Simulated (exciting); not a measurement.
Consider ZnS, space group F-43m.

```xyz
2
Lattice="0.0000 2.7020 2.7020 2.7020 0.0000 2.7020 2.7020 2.7020 0.0000" Properties=species:S:1:pos:R:3 pbc="T T T"
Zn    4.0530    4.0530    4.0530
S     0.0000    0.0000    0.0000
```

Absorber: atom 1, with 4 S at 2.34 Å (tetrahedral, site symmetry -43m). Method: exciting, all-electron LAPW+lo, PBE, exchange and screened direct term (singlet BSE), 5×5×5 shifted k points, 16 conduction bands, |G+q| up to 3 bohr⁻¹, full RPA screening with nempty = 37, Lorentzian half width 0.83 eV.

The database entry behind the starting cell differs from later determinations by our own check (about 0.1 % short), so it need not match the best structure at ambient conditions.

Q: Predict the Zn K near-edge structure at this level.

Bound core exciton? Undecided on this mesh: the first bright state (over 5 % of the brightest) lies at 0.82 eV from the Kohn–Sham onset and at 0.30 eV from the lowest bare transition of its own mesh; weaker or dark states reach down to -0.02 eV. Maxima (height): 3.4 eV (1.00), 8.1 eV (0.62), 12.0 eV (0.62) and 15.9 eV (0.58).

Energy from the Kohn–Sham onset, core level to the lowest empty state found on the meshes used; Im ε in relative units:

```
E (eV)  Im ε
  -6.0  0.03
  -5.5  0.03
  -5.0  0.03
  -4.5  0.04
  -4.0  0.04
  -3.5  0.05
  -3.0  0.06
  -2.5  0.07
  -2.0  0.08
  -1.5  0.11
  -1.0  0.14
  -0.5  0.20
   0.0  0.31
   0.5  0.50
   1.0  0.71
   1.5  0.77
   2.0  0.77
   2.5  0.83
   3.0  0.94
   3.5  1.00
   4.0  0.96
   4.5  0.87
   5.0  0.74
   5.5  0.64
   6.0  0.58
   6.5  0.56
   7.0  0.55
   7.5  0.58
   8.0  0.62
   8.5  0.61
   9.0  0.57
   9.5  0.54
  10.0  0.55
  10.5  0.59
  11.0  0.60
  11.5  0.61
  12.0  0.62
  12.5  0.61
  13.0  0.59
  13.5  0.59
  14.0  0.57
  14.5  0.55
  15.0  0.56
  15.5  0.57
  16.0  0.58
  16.5  0.56
  17.0  0.54
  17.5  0.53
  18.0  0.50
  18.5  0.47
  19.0  0.44
  19.5  0.41
```

A mesh of 125 points doesn't converge binding energies. The kernel cutoff is low for a compact core orbital, so the effect of exchange is a lower bound. The zero comes from the unshifted 5×5×5 ground-state mesh; it is exact only where the band minimum lies on that mesh. The Kohn–Sham onset, 9521 eV, is no photon energy (tabulated edge of the element: 9659 eV): the scale needs a rigid shift. Bands and screening come from semilocal DFT, whose small gap overscreens. Vibrations and energy-dependent lifetimes are left out. The structure is a published determination, not relaxed.

Wall times in the study that this comes from, which may hold more runs than are used here (exciting, PBE, LAPW, ZnS, 2 atoms, k-mesh 5×5×5), all on 2 MPI ranks of Arm Neoverse V1, shared host:

| run | empty bands | runs | wall time |
| --- | --- | --- | --- |
| SCF | – | 2 | 15 to 20 s each |
| core-level BSE | 16 | 1 | 22 min |

Each time is that of one step. Some steps read the files of earlier runs, which need not all be listed here.

[Banner, clock and machine lines of the logs are left out without a mark of their own.]

[Logs are printed without paths, hosts, clocks, repeated set-up lines and the standing remarks that a program may print on its own settings, such as how far it seeks lower states.]

[Hosts, paths, dates, database ids (printed as entryN), source tags and the programs' standing remarks are cut or masked in the printed files.]
